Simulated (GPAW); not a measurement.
# Cu3N (Pm-3m): dielectric function, part 2 of 2

What do local fields and a kernel do to the response of Cu3N (Pm-3m)?

GPAW 26.7.0; PBE and many-body steps on it, plane waves.

So far. Step 3 (RPA response): The static value is 16.45. Step 4 (ALDA response): The static value is 16.62.

The database entry behind the starting cell differs from later determinations by our own check (0.1 to 0.3 % short, probably kX units), so it need not match the best structure at ambient conditions.

## (5) RPA response, local-field cutoff (8×8×8 mesh, 73 bands, screening to 100 eV, broadening 0.2 eV)

This step: linear response, RPA, on PBE, plane waves, PAW.

Contents of run.py:

```python
import json
import numpy as np
from gpaw.mpi import world
from gpaw.response.df import DielectricFunction

df = DielectricFunction('full.gpw',
    ecut=100,
    nbands=73,
    eta=0.2,
    frequencies={'type': 'nonlinear', 'domega0': 0.05, 'omega2': 10.0},
    intraband=False,
    txt='df.txt')
res = {'optical': {}, 'eels': []}
for d in 'x':
    y0, y = df.get_dielectric_function(direction=d, xc='RPA', filename=None)
    res['optical'][d] = [y0.real, y0.imag, y.real, y.imag]
res['w'] = df.get_frequencies()
for q_c in [[0.5, 0, 0]]:
    res['eels'].append(df.get_eels_spectrum(q_c=q_c, xc='RPA', filename=None))

if world.rank == 0:
    with open('result.json', 'w') as f:
        json.dump(res, f, default=lambda x: x.tolist())
```

On the command line:

```console
$ mpirun -n 4 gpaw python run.py
```

Numbers of over 12 decimals in the logs are rounded to 6 here.

The program printed:

```text
Using integrator: PointIntegrator
NonLinearFrequencyDescriptor(from 0.000 to 70.750 eV, 361 points)
Nonperiodic BCs:  [False False False]
Using integrator: PointIntegrator
NonLinearFrequencyDescriptor(from 0.000 to 70.750 eV, 361 points)
Nonperiodic BCs:  [False False False]

Calculating chi0 body with:
    Ground state adapter containing:
    Number of spins: 1
    Number of kpoints: 512
    Number of irreducible kpoints: 35
    Number of completely occupied states: 19
    Number of partially occupied states: 19
    Occupied states memory: 4.0078125 M / cpu

    Linear response parametrization:
    q_c: [0.0, 0.0, 0.0]
    Number of frequency points: 361
    Planewave cutoff: 100.0
    Number of bands: 73
    Number of planewaves: 123
    Broadening (eta): 0.2
    comm.size: 4
    kncomm.size: 4
    blockcomm.size: 1

    Memory estimate of potentially large arrays:
        chi0_wGG: 83.336929 M / cpu
Integrating chi0 body.

Symmetries of q_c:
    Direct symmetries (Uq -> q): 48
    Indirect symmetries (TUq -> q): 0
In total 48 allowed symmetries.

  [... matrices ...]
35 groups of equivalent kpoints. 93.1640625% reduction.

Integral kind: spectral function

Calculating chi0 optical extensions with:
    Ground state adapter containing:
    Number of spins: 1
    Number of kpoints: 512
    Number of irreducible kpoints: 35
    Number of completely occupied states: 19
    Number of partially occupied states: 19
    Occupied states memory: 4.0078125 M / cpu

    Linear response parametrization:
    Number of frequency points: 361
    Planewave cutoff: 100.0
    Number of bands: 73
    Number of planewaves: 123
    Broadening (eta): 0.2
Integrating chi0 head and wings.

Symmetries of q_c:
    Direct symmetries (Uq -> q): 48
    Indirect symmetries (TUq -> q): 0
In total 48 allowed symmetries.

  [... matrices ...]
35 groups of equivalent kpoints. 93.1640625% reduction.

Integral kind: spectral function wings

Calculating chi0 body with:
    Ground state adapter containing:
    Number of spins: 1
    Number of kpoints: 512
    Number of irreducible kpoints: 35
    Number of completely occupied states: 19
    Number of partially occupied states: 19
    Occupied states memory: 4.0078125 M / cpu

    Linear response parametrization:
    q_c: [0.5, 0.0, 0.0]
    Number of frequency points: 361
    Planewave cutoff: 100.0
    Number of bands: 73
    Number of planewaves: 118
    Broadening (eta): 0.2
    comm.size: 4
    kncomm.size: 4
    blockcomm.size: 1

    Memory estimate of potentially large arrays:
        chi0_wGG: 76.699280 M / cpu
Integrating chi0 body.

Symmetries of q_c:
    Direct symmetries (Uq -> q): 16
    Indirect symmetries (TUq -> q): 0
In total 16 allowed symmetries.

  [... matrices ...]
75 groups of equivalent kpoints. 85.3515625% reduction.

Integral kind: spectral function
```

It took 13 s on 4 MPI ranks of Intel Xeon Platinum 8559C (Emerald Rapids), shared host; peak memory 1.7 GiB; 50 s of CPU time.

Numbers from this step:

```
ε at zero frequency           : 16.39
the same without local fields : 17.39
```

The static value is 16.39.

## (6) RPA response, fewer bands (8×8×8 mesh, 21 bands, screening to 50 eV, broadening 0.2 eV)

Edit run.py of step 5 so:

```diff
@@ -6,4 +6,4 @@
 df = DielectricFunction('full.gpw',
-    ecut=100,
-    nbands=73,
+    ecut=50,
+    nbands=21,
     eta=0.2,
@@ -17,3 +17,3 @@
 res['w'] = df.get_frequencies()
-for q_c in [[0.5, 0, 0]]:
+for q_c in []:
     res['eels'].append(df.get_eels_spectrum(q_c=q_c, xc='RPA', filename=None))
```

On the command line:

```console
$ mpirun -n 4 gpaw python run.py
```

The program printed:

```text
Using integrator: PointIntegrator
NonLinearFrequencyDescriptor(from 0.000 to 22.329 eV, 233 points)
Nonperiodic BCs:  [False False False]
Using integrator: PointIntegrator
NonLinearFrequencyDescriptor(from 0.000 to 22.329 eV, 233 points)
Nonperiodic BCs:  [False False False]

Calculating chi0 body with:
    Ground state adapter containing:
    Number of spins: 1
    Number of kpoints: 512
    Number of irreducible kpoints: 35
    Number of completely occupied states: 19
    Number of partially occupied states: 19
    Occupied states memory: 4.0078125 M / cpu

[...]
Number of spins: 1
    Number of kpoints: 512
    Number of irreducible kpoints: 35
    Number of completely occupied states: 19
    Number of partially occupied states: 19
    Occupied states memory: 4.0078125 M / cpu

    Linear response parametrization:
    Number of frequency points: 233
    Planewave cutoff: 50.0
    Number of bands: 21
    Number of planewaves: 33
    Broadening (eta): 0.2
Integrating chi0 head and wings.

Symmetries of q_c:
    Direct symmetries (Uq -> q): 48
    Indirect symmetries (TUq -> q): 0
In total 48 allowed symmetries.

  [... matrices ...]
35 groups of equivalent kpoints. 93.1640625% reduction.

Integral kind: spectral function wings
```

Run time: 4.6 s. Hardware: 4 MPI ranks; peak memory 1.1 GiB.

Numbers from this step:

```yaml
eps_at_zero_frequency: 13.72
the_same_without_local_fields: 14.37
```

## (7) RPA response, scissors (8×8×8 mesh, 73 bands, screening to 50 eV, broadening 0.2 eV)

Edit run.py of step 6 so:

```diff
@@ -7,3 +7,3 @@
     ecut=50,
-    nbands=21,
+    nbands=73,
     eta=0.2,
@@ -11,2 +11,3 @@
     intraband=False,
+    eshift=1.5,
     txt='df.txt')
```

On the command line:

```console
$ mpirun -n 4 gpaw python run.py
```

The program printed:

```text
Using integrator: PointIntegrator
NonLinearFrequencyDescriptor(from 0.000 to 70.750 eV, 361 points)
Nonperiodic BCs:  [False False False]
Using integrator: PointIntegrator
NonLinearFrequencyDescriptor(from 0.000 to 70.750 eV, 361 points)
Nonperiodic BCs:  [False False False]

Calculating chi0 body with:
    Ground state adapter containing:
    Number of spins: 1
    Number of kpoints: 512
    Number of irreducible kpoints: 35
    Number of completely occupied states: 19
    Number of partially occupied states: 19
    Occupied states memory: 4.0078125 M / cpu

[...]
Number of spins: 1
    Number of kpoints: 512
    Number of irreducible kpoints: 35
    Number of completely occupied states: 19
    Number of partially occupied states: 19
    Occupied states memory: 4.0078125 M / cpu

    Linear response parametrization:
    Number of frequency points: 361
    Planewave cutoff: 50.0
    Number of bands: 73
    Number of planewaves: 33
    Broadening (eta): 0.2
Integrating chi0 head and wings.

Symmetries of q_c:
    Direct symmetries (Uq -> q): 48
    Indirect symmetries (TUq -> q): 0
In total 48 allowed symmetries.

  [... matrices ...]
35 groups of equivalent kpoints. 93.1640625% reduction.

Integral kind: spectral function wings
```

Run time: 7.7 s. Hardware: 4 MPI ranks; peak memory 1.1 GiB; 30 s of CPU time.

Numbers from this step:

* ε at zero frequency: 9.806
* the same without local fields: 10.29

The static value is 9.81.

The ε₂ has structure finer than the step of the table below, so its rows give means over 1 eV, whole bins alone (the curve runs from 0 to 39.8 eV). Peaks (eV: height): xx, no local fields 2.8: 18.6, 4.0: 10.9, 5.0: 9.38; xx, local fields 2.8: 17.7, 4.0: 10.1, 5.0: 8.83.

RPA, broadening 0.2 eV. The ε₂ by photon energy; means over each step:

```
photon energy (eV)  xx, no local fields  xx, local fields
                 1                0.452             0.429
                 2                 4.59              4.34
                 3                 12.1              11.5
                 4                 8.65              8.10
                 5                 8.07              7.68
                 6                 5.11              4.90
                 7                 4.53              4.38
                 8                 4.10              4.06
                 9                 3.20              3.10
                10                 3.14              2.94
                11                 2.94              2.71
                12                 2.21              2.06
                13                 1.48              1.32
                14                 1.58              1.33
                15                 1.21              1.04
                16                0.981             0.818
                17                0.770             0.676
                18                0.522             0.476
                19                0.525             0.445
                20                0.547             0.467
                21                0.561             0.464
                22                0.655             0.546
                23                0.649             0.581
                24                0.671             0.618
                25                0.569             0.549
                26                0.489             0.451
                27                0.395             0.384
                28                0.363             0.364
                29                0.303             0.359
                30                0.268             0.319
                31                0.258             0.298
                32                0.235             0.268
                33                0.248             0.270
                34                0.238             0.279
                35                0.221             0.259
                36                0.204             0.233
                37                0.201             0.225
                38                0.183             0.211
                39                0.169             0.197
```

## (8) RPA response, more bands than the file holds (8×8×8 mesh, 219 bands, screening to 30 eV, broadening 0.2 eV)

Edit run.py of step 7 so:

```diff
@@ -6,4 +6,4 @@
 df = DielectricFunction('full.gpw',
-    ecut=50,
-    nbands=73,
+    ecut=30,
+    nbands=219,
     eta=0.2,
@@ -11,3 +11,2 @@
     intraband=False,
-    eshift=1.5,
     txt='df.txt')
```

On the command line:

```console
$ mpirun -n 4 gpaw python run.py
```

The program printed:

```text

--- the script ended with ---
AssertionError: (219, 85)
```

It took 13 s on 4 MPI ranks; peak memory 0.61 GiB.

The run stopped with an error after 13 s.

The fault put into this input: more bands than the file holds.

## (9) The runs together

Times are wall times on 4 MPI ranks of Intel Xeon Platinum 8559C (Emerald Rapids), shared host, good to a factor of about two.

```
                                                                                            run   ε(0)  without local fields   time
                                                                                   RPA response  16.45                 17.39   27 s
                                                                                  ALDA response  16.62                 17.39   13 s
RPA response, local-field cutoff (8×8×8 mesh, 73 bands, screening to 100 eV, broadening 0.2 eV)  16.39                 17.39   13 s
        RPA response, fewer bands (8×8×8 mesh, 21 bands, screening to 50 eV, broadening 0.2 eV)  13.72                 14.37  4.6 s
           RPA response, scissors (8×8×8 mesh, 73 bands, screening to 50 eV, broadening 0.2 eV)   9.81                 10.29  7.7 s
```

## (10) Results

| Quantity | Value |
| --- | --- |
| RPA response | ε(0) 16.45 |
| ALDA response | ε(0) 16.62 |
| RPA response, local-field cutoff (8×8×8 mesh, 73 bands, screening to 100 eV, broadening 0.2 eV) | ε(0) 16.39 |
| RPA response, fewer bands (8×8×8 mesh, 21 bands, screening to 50 eV, broadening 0.2 eV) | ε(0) 13.72 |
| RPA response, scissors (8×8×8 mesh, 73 bands, screening to 50 eV, broadening 0.2 eV) | ε(0) 9.81 |

In the optical limit the electronic ε(0) is 16.45, against 17.39 without local fields. ALDA response: ε(0) = 16.62. RPA response, local-field cutoff (8×8×8 mesh, 73 bands, screening to 100 eV, broadening 0.2 eV): ε(0) = 16.39. RPA response, fewer bands (8×8×8 mesh, 21 bands, screening to 50 eV, broadening 0.2 eV): ε(0) = 13.72. RPA response, scissors (8×8×8 mesh, 73 bands, screening to 50 eV, broadening 0.2 eV): ε(0) = 9.81. ε(0) converges slowly with a Γ-centred mesh, and this one is not shown settled. Unless a shift is named, the levels are those of the density functional, and only a kernel with a long-range part can bind an exciton.

[Paths, hosts, dates, memory and timing lines, banners, echoed tables and standing remarks are left out of the program output.]

[Logs are printed without paths, hosts, clocks, repeated set-up lines and the standing remarks that a program may print on its own settings, such as how far it seeks lower states.]

[Runs of the session that timed out or met a known fault of the program may be left out.]

[Hosts, paths, dates, database ids (printed as entryN), source tags and the programs' standing remarks are cut or masked in the printed files.]
